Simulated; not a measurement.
**Preparing YF3 (Pnma) as a host crystal**

Aim: the runs on the perfect crystal YF3 (Pnma) that a defect calculation needs first.

Calculated with an electronic-structure code; plane-wave PAW DFT, PBEsol; relaxation of the host's cell and atoms, in the first sound run; inputs show where later runs differ.

### Step 1. Set-up

The structure is orthorhombic, space group Pnma (No. 62). Conventional cell: a = 6.388 Å, b = 6.856 Å, c = 4.355 Å, α = 90.00°, β = 90.00°, γ = 90.00°. Nearest to Y lie 9 F at 2.29 to 2.48 Å. F has 3 Y at 2.29 to 2.30 Å nearest. F has 3 Y at 2.30 to 2.48 Å nearest. Farther neighbours and most contacts between anions are not listed.

Coordinates:

```xyz
16
Lattice="6.3882 0.0000 0.0000 0.0000 6.8562 0.0000 0.0000 0.0000 4.3554" Properties=species:S:1:pos:R:3 pbc="T T T"
Y     4.0298    5.1421    4.0797
Y     5.5524    1.7140    1.9020
Y     0.8358    5.1421    2.4534
Y     2.3583    1.7140    0.2757
F     1.0575    2.9966    1.6610
F     2.1366    3.8596    3.8387
F     4.2516    0.4315    0.5167
F     5.3307    6.4247    2.6944
F     3.3336    1.7140    2.5522
F     6.2487    5.1421    0.3745
F     0.1395    1.7140    3.9809
F     3.0546    5.1421    1.8032
F     1.0575    0.4315    1.6610
F     2.1366    6.4247    3.8387
F     4.2516    2.9966    0.5167
F     5.3307    3.8596    2.6944
```

### Step 2. Host cell relaxation

Cell and atoms are relaxed together, until forces and stress fall under their thresholds.

Contents of cell/input.yaml:

```yaml
crystal:
  lattice:
    - [6.3881841, 0.0, 0.0]
    - [0.0, 6.8561961, 0.0]
    - [0.0, 0.0, 4.3553998]
  atoms:
    - { symbol: "Y", position: [0.63082763, 0.75, 0.93669724] }
    - { symbol: "Y", position: [0.86917237, 0.25, 0.43669724] }
    - { symbol: "Y", position: [0.13082763, 0.75, 0.56330276] }
    - { symbol: "Y", position: [0.36917237, 0.25, 0.06330276] }
    - { symbol: F, position: [0.16554485, 0.43706078, 0.38135667] }
    - { symbol: F, position: [0.33445515, 0.56293922, 0.88135667] }
    - { symbol: F, position: [0.66554485, 0.06293922, 0.11864333] }
    - { symbol: F, position: [0.83445515, 0.93706078, 0.61864333] }
    - { symbol: F, position: [0.52183381, 0.25, 0.58597858] }
    - { symbol: F, position: [0.97816619, 0.75, 0.08597858] }
    - { symbol: F, position: [0.02183381, 0.25, 0.91402142] }
    - { symbol: F, position: [0.47816619, 0.75, 0.41402142] }
    - { symbol: F, position: [0.16554485, 0.06293922, 0.38135667] }
    - { symbol: F, position: [0.33445515, 0.93706078, 0.88135667] }
    - { symbol: F, position: [0.66554485, 0.43706078, 0.11864333] }
    - { symbol: F, position: [0.83445515, 0.56293922, 0.61864333] }
basis:
  ecutwfc: 420
  xc_grid: 2
hamiltonian:
  xc: pbesol
kpoints:
  mp_grid: { grid: [5, 4, 7] }
scf:
  occupations: { method: fixed }
  max_iter: 100
relax:
  f_tol: 0.005
  max_steps: 60
  cell: {}
output:
  forces: true
  stress: true
checkpoint:
  write: "../cell.run"
  compress: false
  write_wavefunctions: false
  write_every: 100000
```

On the command line:

```console
$ dft run input.yaml --threads 4 --pin off --max-ram 6594MiB --backend cpu --events-out ev --progress --plain --runs-dir out
```

Numbers of over 12 decimals in the logs are rounded to 6 here.

The program printed:

```text
[... repeated set-up lines and file paths are left out, and long positions are rounded to six places ...]
Engine: dft, x86_64-unknown-linux-gnu
Pseudopotentials: kind: paw
Pseudopotential: Y, paw, valence charge 11, recommended cutoff 420 eV (normal), Y.paw
Pseudopotential: F, paw, valence charge 7, recommended cutoff 420 eV (normal), F.paw
Functional definition: PBEsol
  exchange = pbesol_x
  correlation = pbesol_c
Crystal: 16 atoms, lattice volume = 190.761 Å³
Basis set: ecut = 420 eV, 3721 PW (Γ), exchange–correlation on 90×96×60 points (8 copies of the dense FFT grid, shifted against one another)
Bands: 80, of which v1, the nominal top of the filled ones, is band 64 counted from 1 (63 counted from 0)
Symmetry: 8 space group operations
Space group: Pnma (ITA 62), of the structure as read, at distance tolerance 5.8e-5 Å
k-points: 36 of 140
Non-local potential: Y, projectors of the file, l = 0: 3, l = 1: 2, l = 2: 2, l = 3: 1
Non-local potential: F, projectors of the file, l = 0: 2, l = 1: 2, l = 2: 1
PAW form: soft (Blöchl's): semilocal exchange-correlation on the pseudo side does not see the compensation charge
PAW frozen core: Y, regenerated for the run's functional, and the local potential with it (the file was generated under x = pbe(κ = 0.804, μ = 0.219515), c = pbe(β = 0.066725))
PAW frozen core: F, regenerated for the run's functional, and the local potential with it (the file was generated under x = pbe(κ = 0.804, μ = 0.219515), c = pbe(β = 0.066725))
PAW one-centre angular grid: Y, 590 points (default); XC on 64 Gauss nodes
PAW one-centre angular grid: F, 110 points (default); XC on 64 Gauss nodes
Initial density: superposition of atomic densities (neutral atoms: chi_scale 0, normalization atom), corrected by the library's trained network
Initial wavefunctions: pseudopotential atomic-orbital guess
Functional: x = pbesol(κ = 0.804, μ = 0.123457), c = pbesol(β = 0.046)
SCF iter   1: F=—  HF=-24818.636596 eV  |F-HF|=—  |Δ(HF+E_count)|=         —  Δρ=1.74e-2  dr2=3.62e-1  ethr=1.77e-3  ⟨swp⟩=4.1  Hψ=8804  notcnv=0  defer=488
preconditioner: auto → Resta (q_TF=auto, 2.553 Å⁻¹)  ε∞=3.8  [insulator: Δε(μ)=7.608 eV  Ē_g=17.477 eV  n_scr=54 (ndim 8)  ℏωp=29.5 eV  f_vac=0.034  ε∞_Penn≈3.8]
SCF iter   2: F=—  HF=-24818.537132 eV  |F-HF|=—  |Δ(HF+E_count)|=   9.95e-2  Δρ=2.91e-3  dr2=4.89e-3  ethr=2.83e-4  ⟨swp⟩=2.0  Hψ=4543  notcnv=0  defer=497
SCF iter   3: F=—  HF=-24818.537656 eV  |F-HF|=—  |Δ(HF+E_count)|=   5.24e-4  Δρ=1.20e-3  dr2=1.27e-3  ethr=3.82e-6  ⟨swp⟩=2.0  Hψ=3929  notcnv=0  defer=432
automatic band count: iteration 3 solves 78 bands in place of 80: the levels show a gap, and the empty bands left out lie too high to hold charge; the band table lists the bands solved (type scf.n_extra_bands for more)
SCF iter   4: F=—  HF=-24818.538405 eV  |F-HF|=—  |Δ(HF+E_count)|=   7.50e-4  Δρ=2.10e-4  dr2=5.50e-5  ethr=9.94e-7  ⟨swp⟩=3.0  Hψ=4895  notcnv=0  defer=432
SCF iter   5: F=—  HF=-24818.538186 eV  |F-HF|=—  |Δ(HF+E_count)|=   2.19e-4  Δρ=6.95e-5  dr2=5.65e-6  ethr=4.29e-8  ⟨swp⟩=2.0  Hψ=3993  notcnv=0  defer=268
SCF iter   6: F=—  HF=-24818.538191 eV  |F-HF|=—  |Δ(HF+E_count)|=   4.99e-6  Δρ=1.25e-5  dr2=2.14e-7  ethr=4.42e-9  ⟨swp⟩=2.0  Hψ=4462  notcnv=0  defer=273
SCF iter   7: F=-24818.538192 eV  HF=-24818.538192 eV  |F-HF|=2.99e-8  |Δ(HF+E_count)|=   5.41e-7  Δρ=2.84e-6  dr2=2.05e-8  ethr=7.81e-11  ⟨swp⟩=4.0  Hψ=8611  notcnv=0
SCF 1 converged in 7 iterations: F = -24818.538192 eV  dr2 = 2.05e-8
  greatest PAW one-centre occupation: 0.993 electrons in one spin orbital (limit 2), on the Y atom at site 3 (counted from 0), in its partial waves of l = 0
relax step   1: F+E_penalty+E_count = -24818.53819198 eV  Δ(F+E_penalty+E_count) = +0.000e0 eV  max|allowed force component| = 4.708e-2 eV/Å  Δτ_max = 0.0000 Å  P = -1.506 GPa  Ω = 190.761 Å³  (7 SCF iters, dr2 threshold 1.00e-7 eV, accepted)
[... the SCF cycles and remarks between the steps are left out from here to the last step ...]
relax step   2: F+E_penalty+E_count = -24818.55976726 eV  Δ(F+E_penalty+E_count) = -2.158e-2 eV  max|allowed force component| = 1.191e-2 eV/Å  Δτ_max = 0.0035 Å  P = +0.379 GPa  Ω = 188.432 Å³  energy of the carried Pulay correction = +1.160e-2 eV  (5 SCF iters, dr2 threshold 1.60e-6 eV, accepted)
relax step   3: F+E_penalty+E_count = -24818.55839002 eV  Δ(F+E_penalty+E_count) = +1.377e-3 eV  max|allowed force component| = 1.199e-2 eV/Å  Δτ_max = 0.0025 Å  P = +0.039 GPa  Ω = 188.905 Å³  energy of the carried Pulay correction = +9.234e-3 eV  (5 SCF iters, dr2 threshold 5.08e-7 eV, accepted)
relax step   4: F+E_penalty+E_count = -24818.55756998 eV  Δ(F+E_penalty+E_count) = +8.200e-4 eV  max|allowed force component| = 1.111e-2 eV/Å  Δτ_max = 0.0144 Å  P = +0.005 GPa  Ω = 189.251 Å³  energy of the carried Pulay correction = +7.503e-3 eV  (6 SCF iters, dr2 threshold 3.57e-8 eV, accepted)
relax step   5: F+E_penalty+E_count = -24818.55782173 eV  Δ(F+E_penalty+E_count) = -2.518e-4 eV  max|allowed force component| = 1.829e-3 eV/Å  Δτ_max = 0.0023 Å  P = -0.001 GPa  Ω = 189.238 Å³  energy of the carried Pulay correction = +7.569e-3 eV  (5 SCF iters, dr2 threshold 4.95e-8 eV, accepted)
relax step   6: F+E_penalty+E_count = -24818.55104115 eV  Δ(F+E_penalty+E_count) = +6.781e-3 eV  max|allowed force component| = 2.030e-3 eV/Å  Δτ_max = 0.0000 Å  P = -0.078 GPa  Ω = 189.238 Å³  stress off target by 1.56e-1 GPa  SCF on the basis re-selected at this cell (its energy is not comparable with the rows above)  (6 SCF iters)
relax step   7: F+E_penalty+E_count = -24818.55138082 eV  Δ(F+E_penalty+E_count) = -3.397e-4 eV  max|allowed force component| = 8.610e-4 eV/Å  Δτ_max = 0.0015 Å  P = +0.000 GPa  Ω = 189.180 Å³  energy of the carried Pulay correction = +2.463e-4 eV  (5 SCF iters, dr2 threshold 6.09e-8 eV, accepted)
iter 1 solved again at ethr=1.35e-8 eV; its pass at ethr=3.10e-3 eV (dr2=1.73e-5 eV) is discarded
SCF iter   1: F=—  HF=-24818.551317 eV  |F-HF|=—  |Δ(HF+E_count)|=         —  Δρ=1.23e-5  dr2=4.70e-8  ethr=1.35e-8  ⟨swp⟩=4.0  Hψ=16718  notcnv=0  defer=504
SCF iter   2: F=—  HF=-24818.551032 eV  |F-HF|=—  |Δ(HF+E_count)|=   2.85e-4  Δρ=6.33e-6  dr2=1.27e-8  ethr=3.67e-11  ⟨swp⟩=2.7  Hψ=4995  notcnv=0  defer=486
SCF iter   3: F=—  HF=-24818.551032 eV  |F-HF|=—  |Δ(HF+E_count)|=   2.71e-8  Δρ=2.32e-6  dr2=4.81e-9  ethr=9.89e-12  ⟨swp⟩=2.0  Hψ=4714  notcnv=0  defer=486
SCF iter   4: F=—  HF=-24818.551032 eV  |F-HF|=—  |Δ(HF+E_count)|=  9.60e-10  Δρ=5.15e-7  dr2=3.29e-10  ethr=3.76e-12  ⟨swp⟩=2.0  Hψ=3817  notcnv=0  defer=486
SCF iter   5: F=-24818.551032 eV  HF=-24818.551032 eV  |F-HF|=2.18e-11  |Δ(HF+E_count)|=  1.31e-10  Δρ=1.66e-7  dr2=4.02e-11  ethr=1.00e-12  ⟨swp⟩=4.0  Hψ=8673  notcnv=0
SCF 8 converged in 5 iterations: F = -24818.551032 eV  dr2 = 4.02e-11
relax step   8: F+E_penalty+E_count = -24818.55103245 eV  Δ(F+E_penalty+E_count) = +3.484e-4 eV  max|allowed force component| = 8.525e-4 eV/Å  Δτ_max = 0.0000 Å  P = -0.001 GPa  Ω = 189.180 Å³  stress off target by 1.46e-2 GPa  SCF on the basis re-selected at this cell (its energy is not comparable with the rows above)  (5 SCF iters)
basis re-selected at this cell: Δ(F+E_penalty+E_count) = +3.484e-4 eV, ΔP = -0.001 GPa vs the last step (what re-selecting the basis moved, of the pressure what is left beyond the Pulay correction that the steps carried, after the strain that the cell walked [...]
SCF converged after 5 iterations
Free energy (F): -24818.551032 eV
Harris-Foulkes:  -24818.551032 eV  (|F-HF|=2.18e-11)
Internal energy: -24818.551032 eV  (E = F + TS)
E sigma→0 (E₀):  -24818.551032 eV
Fermi energy:    5.552142 eV
--- Per-component energies (eV) ---
  E_band       = -638.221660
  E_kinetic    = 3700.245643
  E_local      = -8157.633420  (includes V_loc(G=0)·N_el)
  E_nonlocal   = 1089.016236
  E_hartree    = 2879.555083
  E_xc         = -1638.159468
  E_vxc        = -2020.021641  (∫ρ·V_xc dr)
  E_paw        = -13418.314583  (= ΣΔE_a)
  E_vpaw       = -1008.963059  (= ΣTr[D̂ρ^β])
  E_aug_tail   = 0.024577  (compensation charges beyond the density's cutoff)
  E_ewald      = -9274.389503
  E_core_change = 1.104403  (= ΣΔE_core)
  E_smearing   = -0.000000  (= −TS)
  E_closure    = -0.000000  (closes the sum)
  Σ components = -24818.551032   (vs F -24818.551032, Δ=0.00e0)
--- Forces (eV/Å), atoms counted from 1 ---
  atom   1  Y      0.00085247     0.00000000    -0.00018298
  atom   2  Y     -0.00085247     0.00000000    -0.00018298
  atom   3  Y      0.00085247     0.00000000     0.00018298
  atom   4  Y     -0.00085247     0.00000000     0.00018298
  atom   5  F     -0.00001092    -0.00026605    -0.00004932
  atom   6  F      0.00001092     0.00026605    -0.00004932
  atom   7  F     -0.00001092     0.00026605     0.00004932
  atom   8  F      0.00001092    -0.00026605     0.00004932
  atom   9  F      0.00055343    -0.00000000     0.00006503
  atom  10  F     -0.00055343     0.00000000     0.00006503
  atom  11  F      0.00055343     0.00000000    -0.00006503
  atom  12  F     -0.00055343    -0.00000000    -0.00006503
  atom  13  F     -0.00001092     0.00026605    -0.00004932
  atom  14  F      0.00001092    -0.00026605    -0.00004932
  atom  15  F     -0.00001092    -0.00026605     0.00004932
  atom  16  F      0.00001092     0.00026605     0.00004932
  max |Σ_I F_I| component: 1.90e-19 eV/Å
--- Stress (GPa, compression-positive) ---
       -0.014629       0.000000       0.000000
        0.000000      -0.002217       0.000000
        0.000000       0.000000       0.012869
  P = ⅓ Tr σ = -0.0013 GPa (-0.013 kbar)
--- Relaxed structure (6 steps of the walk, 6 accepted, 2 SCFs on fresh bases) ---
  F+E_penalty+E_count = -24818.55103245 eV   max|allowed force component| = 8.525e-4 eV/Å   (the final SCF, on the basis selected at the relaxed cell)
  cell:  # Å, volume = 189.1801 Å³
    - [6.331036, 0.0, 0.0]
    - [0.0, 6.839362, 0.0]
    - [0.0, 0.0, 4.369031]
  atoms:
    - { symbol: Y, position: [0.630901, 0.75, 0.938655] }
    - { symbol: Y, position: [0.869099, 0.25, 0.438655] }
    - { symbol: Y, position: [0.130901, 0.75, 0.561345] }
    - { symbol: Y, position: [0.369099, 0.25, 0.061345] }
    - { symbol: F, position: [0.165059, 0.436858, 0.378009] }
    - { symbol: F, position: [0.334941, 0.563142, 0.878009] }
    - { symbol: F, position: [0.665059, 0.063142, 0.121991] }
    - { symbol: F, position: [0.834941, 0.936858, 0.621991] }
    - { symbol: F, position: [0.523104, 0.25, 0.589451] }
    - { symbol: F, position: [0.976896, 0.75, 0.089451] }
    - { symbol: F, position: [0.023104, 0.25, 0.910549] }
    - { symbol: F, position: [0.476896, 0.75, 0.410549] }
    - { symbol: F, position: [0.165059, 0.063142, 0.378009] }
    - { symbol: F, position: [0.334941, 0.936858, 0.878009] }
    - { symbol: F, position: [0.665059, 0.436858, 0.121991] }
    - { symbol: F, position: [0.834941, 0.563142, 0.621991] }
```

Run time: 47 s. Hardware: 4 threads of Intel Xeon Platinum 8375C at 2.90GHz (Ice Lake), shared host; peak memory 0.92 GiB; 2.9 min of CPU time.

Step by step:

| step | energy less that of the first step (eV) | largest force component (eV/Å) | pressure (GPa) | volume (Å³) |
| --- | --- | --- | --- | --- |
| 1 | 0.0000 | 0.0471 | -1.51 | 190.76 |
| 2 | -0.0216 | 0.0119 | 0.38 | 188.43 |
| 3 | -0.0202 | 0.0120 | 0.04 | 188.90 |
| 4 | -0.0194 | 0.0111 | 0.01 | 189.25 |
| 5 | -0.0196 | 0.0018 | 0.00 | 189.24 |
| 6 | -0.0128 | 0.0020 | -0.08 | 189.24 |
| 7 | -0.0132 | 0.0009 | 0.00 | 189.18 |
| 8* | -0.0128 | 0.0009 | 0.00 | 189.18 |

Relaxation steps marked * repeat the geometry before them on a plane-wave basis chosen anew for their cell, so energy and pressure can jump there. The log counts 2 steps on a newly chosen plane-wave basis, not all of them marked here; energy and pressure can jump at such steps.

The run keeps the 8 symmetry operations that it works with, so distortions that break them were not tested.

| conventional cell, symmetrised | before | after | change |
| --- | --- | --- | --- |
| a (Å) | 6.388 | 6.331 | -0.9 % |
| b (Å) | 6.856 | 6.839 | -0.2 % |
| c (Å) | 4.355 | 4.369 | +0.3 % |
| volume (Å³/atom) | 11.92 | 11.82 | -0.8 % |

The atoms that moved most (Å, as changes of fractional coordinates times the final cell):

| atom | dx | dy | dz | length |
| --- | --- | --- | --- | --- |
| F9 | 0.008 | 0.000 | 0.015 | 0.017 |
| F11 | 0.008 | 0.000 | -0.015 | 0.017 |
| F12 | -0.008 | 0.000 | -0.015 | 0.017 |
| F10 | -0.008 | 0.000 | 0.015 | 0.017 |
| F5 | -0.003 | -0.001 | -0.015 | 0.015 |
| F13 | -0.003 | 0.001 | -0.015 | 0.015 |
| F15 | -0.003 | -0.001 | 0.015 | 0.015 |
| F7 | -0.003 | 0.001 | 0.015 | 0.015 |

The relaxed structure:

```xyz
16
Lattice="6.3310 0.0000 0.0000 0.0000 6.8394 0.0000 0.0000 0.0000 4.3690" Properties=species:S:1:pos:R:3 pbc="T T T"
Y     3.9943    5.1295    4.1010
Y     5.5023    1.7098    1.9165
Y     0.8287    5.1295    2.4525
Y     2.3368    1.7098    0.2680
F     1.0450    2.9878    1.6515
F     2.1205    3.8515    3.8360
F     4.2105    0.4319    0.5330
F     5.2860    6.4075    2.7175
F     3.3118    1.7098    2.5753
F     6.1848    5.1295    0.3908
F     0.1463    1.7098    3.9782
F     3.0192    5.1295    1.7937
F     1.0450    0.4319    1.6515
F     2.1205    6.4075    3.8360
F     4.2105    2.9878    0.5330
F     5.2860    3.8515    2.7175
```

This step gave:

```yaml
pressure: -0.001326 GPa
```

The relaxation ends with a largest force component of 8.5e-4 eV/Å and a pressure of 0.00 GPa.

(Part 1 of 2 ends here.)

[Logs are printed without paths, hosts, clocks, repeated set-up lines and the standing remarks that a program may print on its own settings, such as how far it seeks lower states.]

[Hosts, paths, dates, database ids (printed as entryN), source tags and the programs' standing remarks are cut or masked in the printed files.]

[Runs of the host that timed out are not shown.]

[For some hosts the program warned that the k-mesh of the response run may be too coarse for force constants and the static dielectric constant; such warnings are not always shown.]
